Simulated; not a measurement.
# Bands by layer and vacuum level of the (111) face of CsCl-type SrCd (slab Sr6Cd5), part 2 of 3

How far below the vacuum do the levels of the (111) face of CsCl-type SrCd (slab Sr6Cd5) lie, and where along the normal do they sit?

DFT, PBEsol, plane-wave PAW, default files, scalar-relativistic (the session's first sound run).

So far: The structure; Bands by layer.

**2. Bands by layer (continued)**

Sums over each group's atoms; a table of it gives point samples, which can step over narrow peaks. DOS of the group against E, zero at the Fermi level; 7 of 18 lines; values in states/eV:

```
E (eV)  other layers: Cd 4d  layer 2: Cd 4d  middle: Cd 4d  other layers: Cd 5s  other layers: Sr 5s  middle: Sr 5s  layer 2: Cd 5s
   -20                    0               0              0                    0                    0              0               0
   -19              0.00172          6.8e-4              0              0.00806              0.00335         1.5e-4         0.00320
   -18              0.00772         0.00195        0.00362               0.0448              0.00921         0.0174         0.00919
   -17                    0               0              0                    0                    0              0               0
   -16                    0               0              0                    0                    0              0               0
   -15                    0               0              0                    0                    0              0               0
   -14                    0               0              0                    0                    0              0               0
   -13                    0               0              0                    0                    0              0               0
   -12                    0               0              0                    0                    0              0               0
   -11                    0               0              0                    0                    0              0               0
   -10                    0               0              0                    0                    0              0               0
    -9                0.220           0.134          0.129               1.1e-4               4.3e-4         6.3e-4          1.2e-5
    -8                 1.46           0.153          0.241               6.0e-4               8.8e-5         1.4e-4          3.7e-4
    -7                    0               0              0                    0                    0              0               0
    -6                    0               0              0              0.00151               6.8e-4        0.00180          2.7e-4
    -5              0.00170          6.8e-4         4.7e-4                0.529                0.227          0.329           0.138
    -4              0.00923         0.00245        0.00362                 1.52                0.350          0.411           0.622
    -3              0.00807         0.00248        0.00495                 2.69                0.113         0.0726           0.655
    -2              0.00215          6.2e-4         4.7e-4                0.208                0.351          0.497          0.0628
    -1               0.0148         0.00349        0.00525                0.345                 1.47           1.07           0.132
     0              0.00839         0.00244        0.00243                0.405                0.513          0.452           0.103
     1              0.00738         0.00251        0.00267               0.0951                0.347          0.157          0.0578
     2              0.00800         0.00286        0.00226                0.145                0.308          0.273          0.0366
```

This run's widths, added to any smearing of the DOS itself: Gaussian 0.2 eV, Lorentzian 0.1 eV plus 0.05 an eV of depth. Intensity against binding energy, zero at the Fermi level; values in % of the maximum within 13 eV:

```
binding energy (eV)  21.2 eV  100 eV  900 eV  1486.7 eV  8047.8 eV
                 -1    0.287   0.172   0.130      0.139      0.286
                  0     11.4    2.16   0.877      0.918       3.17
                  1     6.14    2.61   0.943       1.13       5.94
                  2     1.12   0.927   0.474      0.571       2.83
                  3     1.29    2.10    1.06       1.39       9.47
                  4    0.850    2.10    1.10       1.39       8.39
                  5    0.838    1.34   0.977       1.09       3.75
                  6     1.42    1.53    1.47       1.50       1.97
                  7     3.96    4.01    4.01       4.03       4.27
                  8     35.1    34.5    35.3       35.4       35.6
                  9     28.8    29.3    28.7       28.6       28.8
                 10     3.66    3.83    3.74       3.77       4.05
                 11     1.34    1.53    1.46       1.50       1.86
                 12        -   0.944   0.855      0.909       1.40
                 13        -   0.781   0.662      0.739       1.44
                 14        -   0.836   0.664      0.785       1.87
                 15        -    1.16   0.886       1.10       3.05
                 16        -    2.24    1.72       2.22       6.68
                 17        -    7.71    6.37       8.42       26.5
                 18        -    20.4    15.0       19.8       62.1
                 19        -    18.9    8.90       11.3       33.7
                 20        -    3.96    2.05       2.62       7.80
```

Maxima picked by a test of local sharpness, so broad peaks and shoulders can be missing; peaks within 0.45 eV of a curve's cut are left out. Valence peaks, by row:

```
photon energy (eV)  binding energy (eV)  height (% of the maximum within 13 eV)  main shell  its share (%)
              21.2                 8.45                                     100       Cd 4d          99.82
              21.2                  0.3                                   19.78      Sr 4d*          93.73
               100                18.65                                   24.63       Sr 4p          99.54
               100                17.85                                   20.72       Sr 4p          99.25
               100                  8.5                                     100       Cd 4d          99.83
               900                17.75                                   16.73       Sr 4p          99.16
               900                 8.45                                     100       Cd 4d          99.91
              1487                17.75                                   22.19       Sr 4p          99.34
              1487                 8.45                                     100       Cd 4d          99.88
              8048                17.75                                   70.27       Sr 4p          99.57
              8048                 8.45                                     100       Cd 4d          99.52
              8048                  3.4                                   12.06       Cd 5s          90.78
              8048                    1                                   5.994       Sr 5s          59.67
              8048                 0.45                                   6.404       Sr 5s          47.17
```

The planar mean, electrostatic potential oscillates, so the rows of the table below give means over windows of 2.32 Å about each position, cut where the curve ends. Its maxima inside the range that stand out by 2 % of the span (Å: eV): 7.8: -3.42, 10.2: -3.37, 12.4: -3.34, 14.3: -3.37, 16.8: -3.42. Its minima: 6.5: -7.43, 8.9: -7.69, 11.2: -7.36, 13.4: -7.36, 15.7: -7.69, 18.0: -7.43.

From the Fermi level. Table of planar mean, electrostatic potential by z; means over each step:

```
z (Å)  planar mean, electrostatic potential (eV)
 1.16                                       2.48
 3.48                                       2.38
 5.80                                      -2.01
 8.12                                      -5.09
10.44                                      -5.03
12.76                                      -4.89
15.08                                      -5.15
17.40                                      -4.77
19.72                                       1.43
22.04                                       2.46
24.36                                       2.48
```

Sums over each group's atoms; left-over states aren't shared out by site. Site centres, by row:

```
       group  element  shell  occupied states  centre of occupied part (eV)  centre up to the window's top (eV)
     layer 1       Sr     5s             1.29                         -1.64                             -0.7609
     layer 1       Sr     4p             5.98                         -18.7                               -18.7
     layer 1       Sr     5p          0.01723                        -4.024                              -3.642
     layer 2       Cd     5s            1.695                        -3.478                              -3.149
     layer 2       Cd     4d            9.986                        -8.497                               -8.49
     layer 3       Sr     5s            1.278                        -2.266                              -1.601
     layer 3       Sr     4p            5.958                        -17.72                              -17.72
     layer 3       Sr     5p          0.03846                        -4.135                               -3.92
      middle       Sr     5s            2.549                         -2.34                              -1.616
      middle       Sr     4p            11.91                         -17.7                               -17.7
      middle       Sr     5p          0.08079                        -4.249                              -4.054
      middle       Cd     5s             1.67                        -3.526                              -3.157
      middle       Cd     4d            9.985                        -8.489                              -8.483
other layers       Cd     5s            5.055                        -3.475                              -3.141
other layers       Cd     4d            29.95                        -8.445                              -8.438
other layers       Sr     5s            2.568                        -1.951                               -1.15
other layers       Sr     4p            11.94                        -18.21                              -18.21
other layers       Sr     5p          0.05568                          -4.1                              -3.832
```

Recipe: projected DOS times atomic cross section and asymmetry factor (unpolarised light, 54.7° from the beam), occupied states only, Fermi edge at 300 K, a Lorentzian width of 0.1 eV growing by 0.05 eV per eV of binding energy, and a resolution of 0.2 eV. Each atom is damped by exp[−depth/(λ cos θ)], θ = 60° from the normal, λ from the universal curve. Curves are cut 10 eV under the photon energy, above any shell that the free atom's threshold puts out of reach, or at the lower edge of the window: 11.2 eV at 21.2 eV, 20.8 eV at 100 eV, 20.8 eV at 900 eV, 20.8 eV at 1486.7 eV and 20.8 eV at 8047.8 eV. A star in tables and legends marks shells that hold the states left over by the projection (5.5 % of the filled ones), a stand-in for orbitals that the files don't project on. Matrix elements of the solid and inelastic losses aren't modelled, nor non-dipole terms, which matter above 3 keV.

Share of each shell in the spectrum's area (%), by photon energy:

```
 shell  21.2 eV  100 eV  900 eV  1486.7 eV  8047.8 eV
 Sr 5s      0.4     1.5     0.5        0.6        2.7
 Sr 4p      0.0    35.4    26.8       32.2       54.1
 Cd 5s      0.1     2.3     1.2        1.6        7.7
 Cd 4d     83.3    59.3    70.8       65.0       35.0
Sr 4d*     15.4     1.3     0.5        0.4        0.1
```

Cross sections used, in Mb an electron:

```
 shell  21.2 eV  100 eV  900 eV  1486.7 eV  8047.8 eV
 Sr 5s    0.031   0.011  3.8e-4     1.6e-4     5.2e-6
 Sr 4p        -   0.056  0.0047     0.0018     2.3e-5
 Cd 5s   0.0084   0.020  8.8e-4     3.6e-4     1.4e-5
 Cd 4d     0.96   0.086  0.0091     0.0026     1.1e-5
Sr 4d*      2.5   0.023  0.0010     2.4e-4     5.6e-7
```

Regions along c: top from 15.2 to 22.0 Å, middle from 9.4 to 15.1 Å.

States with weight above 0.08 nearest the zero at K of the zone, within the window kept, -5.6 to 3.0 eV (levels that the program groups as degenerate share a row):

```
E (eV)  weight, total  weight, top  weight, middle
 -1.60           1.00         0.28            0.44
 -1.33           2.00         0.41            1.18
 -1.07           1.00         0.38            0.23
 -0.47           2.00         0.63            0.73
  0.44           1.00         0.29            0.41
  0.61           2.00         0.70            0.60
  0.80           1.00         0.42            0.15
  0.99           1.00         0.36            0.28
  1.28           2.00         0.58            0.84
  1.86           2.00         0.81            0.36
```

States with weight above 0.08 nearest the zero at Γ of the zone, within the window kept, -5.6 to 3.0 eV (levels that the program groups as degenerate share a row):

```
E (eV)  weight, total  weight, top  weight, middle
 -0.83           1.00         0.33            0.33
 -0.65           2.00         0.36            1.27
 -0.25           2.00         0.71            0.57
  0.04           1.00         0.40            0.17
  0.41           2.00         0.54            0.91
  0.49           1.00         0.39            0.19
  1.02           2.00         0.40            1.21
  1.24           1.00         0.22            0.54
  1.31           2.00         0.82            0.35
  1.39           2.00         0.67            0.65
```

States with weight above 0.08 nearest the zero at M of the zone, within the window kept, -5.6 to 3.0 eV (levels that the program groups as degenerate share a row):

```
E (eV)  weight, total  weight, top  weight, middle
 -0.29           1.00         0.22            0.55
 -0.17           1.00         0.32            0.36
 -0.15           1.00         0.34            0.33
  0.00           1.00         0.18            0.64
  0.10           1.00         0.32            0.35
  0.31           1.00         0.37            0.25
  0.50           1.00         0.28            0.43
  0.59           1.00         0.36            0.28
  1.07           1.00         0.36            0.28
  1.18           1.00         0.27            0.45
```

The largest force component on a free atom is 0.008 eV/Å, so the atoms are at rest for these settings too. At the Fermi level the DOS is 9.23 states/eV a cell.

**3. With spin–orbit coupling**

This step: DFT, PBEsol, plane-wave PAW, default files, with spin-orbit coupling.

Spin–orbit coupling splits and shifts levels of heavy atoms, so the bands are solved again with spinors.

input.yaml reads:

```yaml
crystal:
  lattice:
    - [5.6610968902, 0.0, 0.0]
    - [2.8305484451, 4.9026537202, 0.0]
    - [0.0, 0.0, 24.5556656378]
  atoms:
    - { symbol: Sr, position: [0.3333333333, 0.3333333333, 0.7333059774] }
    - { symbol: Cd, position: [0.6666666667, 0.6666666667, 0.6846006346] }
    - { symbol: Sr, position: [0.0, 0.0, 0.6388874948] }
    - { symbol: Cd, position: [0.3333333333, 0.3333333333, 0.5955255828] }
    - { symbol: Sr, position: [0.6666666667, 0.6666666667, 0.547059061] }
    - { symbol: Cd, position: [0.0, 0.0, 0.5] }
    - { symbol: Sr, position: [0.3333333333, 0.3333333333, 0.452940939] }
    - { symbol: Cd, position: [0.6666666667, 0.6666666667, 0.4044744172] }
    - { symbol: Sr, position: [0.0, 0.0, 0.3611125052] }
    - { symbol: Cd, position: [0.3333333333, 0.3333333333, 0.3153993654] }
    - { symbol: Sr, position: [0.6666666667, 0.6666666667, 0.2666940226] }
kpoints:
  mp_grid: { grid: [12, 12, 1] }
  band_path:
    path:
      - [0.6666666666667, 0.3333333333333, 0.0]
      - [0.0, 0.0, 0.0]
      - [0.5, 0.0, 0.0]
      - [0.6666666666667, 0.3333333333333, 0.0]
    npoints: 20
scf:
  occupations: { method: fermi_dirac, width: 0.05 }
  n_extra_bands: 44
hamiltonian:
  xc: pbesol
  pseudopotentials: { kind: paw_fr }
output:
  forces: true
  write_potential: true
  volumetric_format: []
  fatbands: true
magnetization:
  noncollinear: true
  spin_orbit: true
```

On the command line:

```console
> dft run input.yaml --threads 8 --pin off --max-ram 20480MiB --backend cpu --events-out ev --progress --plain --runs-dir out
```

Numbers of over 12 decimals in the logs are rounded to 6 here.

Log:

```text
[...]
non-collinear run that drives no moment, with spin-orbit: no starting moment large enough to seed its density (crystal.atoms[].spin), no starting occupations that ask for one, no magnetisation constraint and no magnetic field, so the semilocal B_xc is pinned to zero
Crystal: 11 atoms, lattice volume = 681.528 Å³
Basis set: ecut = 420 eV, 13355 PW (Γ), exchange–correlation on 80×80×360 points (8 copies of the dense FFT grid, shifted against one another)
Bands: 204, of which v1, the nominal top of the filled ones, is band 160 counted from 1 (159 counted from 0)
Symmetry: 12 space group operations + 12 with time reversal
[...]
k-points: 19 of 144
Projection manifold: j_resolved (fully-relativistic pseudo-atomic orbitals)
[...]
SCF iter   1: F=—  HF=-61894.405953 eV  |F-HF|=—  |Δ(HF+E_count)|=         —  Δρ=1.84e-2  dr2=1.94e1  dr2_m=0.00e0 (ungated)  ethr=3.10e-3  |M|=0.00e0 ∫|m|=0.00e0 μB  |m|>n=0.0e0 m-floor=0.0e0 τ_xc=0.0e0  β_m=1.00  ⟨swp⟩=11.6  Hψ=11016  notcnv=0  defer=124
[...]
spin=Noncollinear: LDOS preconditioning applied to the charge; magnetization (m_x, m_y, m_z) channels mix plain (no charge-response kernel on spin).
SCF iter   2: F=—  HF=-61893.205096 eV  |F-HF|=—  |Δ(HF+E_count)|=    1.20e0  Δρ=2.42e-2  dr2=4.41e0  dr2_m=0.00e0 (ungated)  ethr=3.10e-3  |M|=0.00e0 ∫|m|=0.00e0 μB  |m|>n=0.0e0 m-floor=0.0e0 τ_xc=0.0e0  β_m=0.76  ⟨swp⟩=5.1  Hψ=4150  notcnv=0  defer=460
[...]
SCF iter  10: F=-61892.071613 eV  HF=-61892.071613 eV  |F-HF|=6.72e-8  |Δ(HF+E_count)|=   7.22e-8  Δρ=2.10e-6  dr2=7.67e-8  dr2_m=0.00e0 (ungated)  ethr=6.25e-11  |M|=0.00e0 ∫|m|=0.00e0 μB  |m|>n=0.0e0 m-floor=0.0e0 τ_xc=0.0e0  ⟨swp⟩=21.3  Hψ=18430  notcnv=0
SCF 1 converged in 10 iterations: F = -61892.071613 eV  dr2 = 7.67e-8
[...]
NSCF: frozen V_eff on 61 k-points
[...]
SCF converged after 10 iterations
Magnetization: |M| = 0.0000 μB,  M = (+0.0000, +0.0000, +0.0000) μB
Absolute magnetization: 0.0000 μB (∫|m|)
  site 0: m = (+0.0000, +0.0000, +0.0000) μB, |m| = 0.0000 μB  (R = 1.40 Å)
  site 1: m = (+0.0000, +0.0000, +0.0000) μB, |m| = 0.0000 μB  (R = 1.39 Å)
  site 2: m = (+0.0000, +0.0000, +0.0000) μB, |m| = 0.0000 μB  (R = 1.41 Å)
  site 3: m = (+0.0000, +0.0000, +0.0000) μB, |m| = 0.0000 μB  (R = 1.40 Å)
  site 4: m = (+0.0000, +0.0000, +0.0000) μB, |m| = 0.0000 μB  (R = 1.39 Å)
  site 5: m = (+0.0000, +0.0000, +0.0000) μB, |m| = 0.0000 μB  (R = 1.41 Å)
  site 6: m = (+0.0000, +0.0000, +0.0000) μB, |m| = 0.0000 μB  (R = 1.39 Å)
  site 7: m = (+0.0000, +0.0000, +0.0000) μB, |m| = 0.0000 μB  (R = 1.40 Å)
  site 8: m = (+0.0000, +0.0000, +0.0000) μB, |m| = 0.0000 μB  (R = 1.41 Å)
  site 9: m = (+0.0000, +0.0000, +0.0000) μB, |m| = 0.0000 μB  (R = 1.39 Å)
  site 10: m = (+0.0000, +0.0000, +0.0000) μB, |m| = 0.0000 μB  (R = 1.40 Å)
Free energy (F): -61892.071613 eV
[...]
Internal energy: -61891.994830 eV  (E = F + TS)
E sigma→0 (E₀):  -61892.033222 eV
Entropy (-TS):   -0.076782 eV (-6.980 meV/atom)
Fermi energy:    3.611554 eV
[...]
--- Forces (eV/Å), atoms counted from 1 ---
  atom   1  Sr     0.00000000     0.00000000    -0.00507555
  atom   2  Cd     0.00000000    -0.00000000     0.00382017
  atom   3  Sr    -0.00000000     0.00000000     0.00639623
  atom   4  Cd     0.00000000    -0.00000000    -0.00137852
  atom   5  Sr     0.00000000    -0.00000000    -0.09296101
  atom   6  Cd     0.00000000     0.00000000     0.00000000
  atom   7  Sr     0.00000000     0.00000000     0.09296101
  atom   8  Cd     0.00000000     0.00000000     0.00137852
  atom   9  Sr    -0.00000000    -0.00000000    -0.00639623
  atom  10  Cd     0.00000000     0.00000000    -0.00382017
  atom  11  Sr     0.00000000    -0.00000000     0.00507555
  max |Σ_I F_I| component: 1.73e-17 eV/Å
--- Band table (eV; the first three rows and the last of 19) ---
  k-point 0: bands = [... 156 lower, 3.4257, 3.4257, 3.6573, 3.6573, 3.9535, 3.9535, 4.0830, 4.0830, ... 40 higher]
  k-point 1: bands = [... 156 lower, 3.3991, 3.3991, 3.6622, 3.6622, 3.9649, 3.9649, 4.0386, 4.0386, ... 40 higher]
  k-point 2: bands = [... 156 lower, 3.2923, 3.2923, 3.4616, 3.4616, 3.8600, 3.8600, 4.0481, 4.0481, ... 40 higher]
  k-point 18: bands = [... 156 lower, 3.1192, 3.1192, 3.1608, 3.1608, 4.0497, 4.0497, 4.2203, 4.2203, ... 40 higher]
```

The job ended after 20 min (8 threads of Arm Neoverse V1, shared host; peak memory 15 GiB; 2.6 h of CPU time).

Numbers from this step:

```
free energy             : -61892.0716 eV
energy at zero smearing : -61892.0332 eV
smearing term TS        : 0.07678 eV
Fermi energy            : 3.612 eV
```

The electronic bands at the labelled points (eV, zero at the Fermi level; # counts the bands kept):

```
  point    #19    #20    #21    #22    #23    #24   #25   #26
      K  -0.49  -0.49  -0.45  -0.45   0.44   0.44  0.61  0.61
halfway  -0.39  -0.39  -0.20  -0.20  -0.07  -0.07  0.36  0.36
      Γ  -0.19  -0.19   0.05   0.05   0.34   0.34  0.47  0.47
halfway  -0.32  -0.32  -0.16  -0.16  -0.06  -0.06  0.45  0.45
      M  -0.15  -0.15   0.00   0.00   0.10   0.10  0.30  0.30
halfway  -0.33  -0.33  -0.26  -0.26   0.36   0.36  0.44  0.44
      K  -0.49  -0.49  -0.45  -0.45   0.44   0.44  0.61  0.61
```

The two runs compared:

```
                      quantity  this run  base run  difference
work function, upper face (eV)    2.4805    2.4814     -9.0e-4
work function, lower face (eV)    2.4805    2.4814     -9.0e-4
```

Of the bands kept, 4 cross the Fermi level on this path (spinor bands, one electron each).

[end of part 2 of 3]

[Logs are printed without paths, hosts, clocks, repeated set-up lines and the standing remarks that a program may print on its own settings, such as how far it seeks lower states.]

[Hosts, paths, dates, database ids (printed as entryN), source tags and the programs' standing remarks are cut or masked in the printed files.]

[Maps of the electrostatic potential energy from the program leave out the sawtooth potential of an applied field or a dipole correction, so their vacuum need not be flat; work functions include it.]
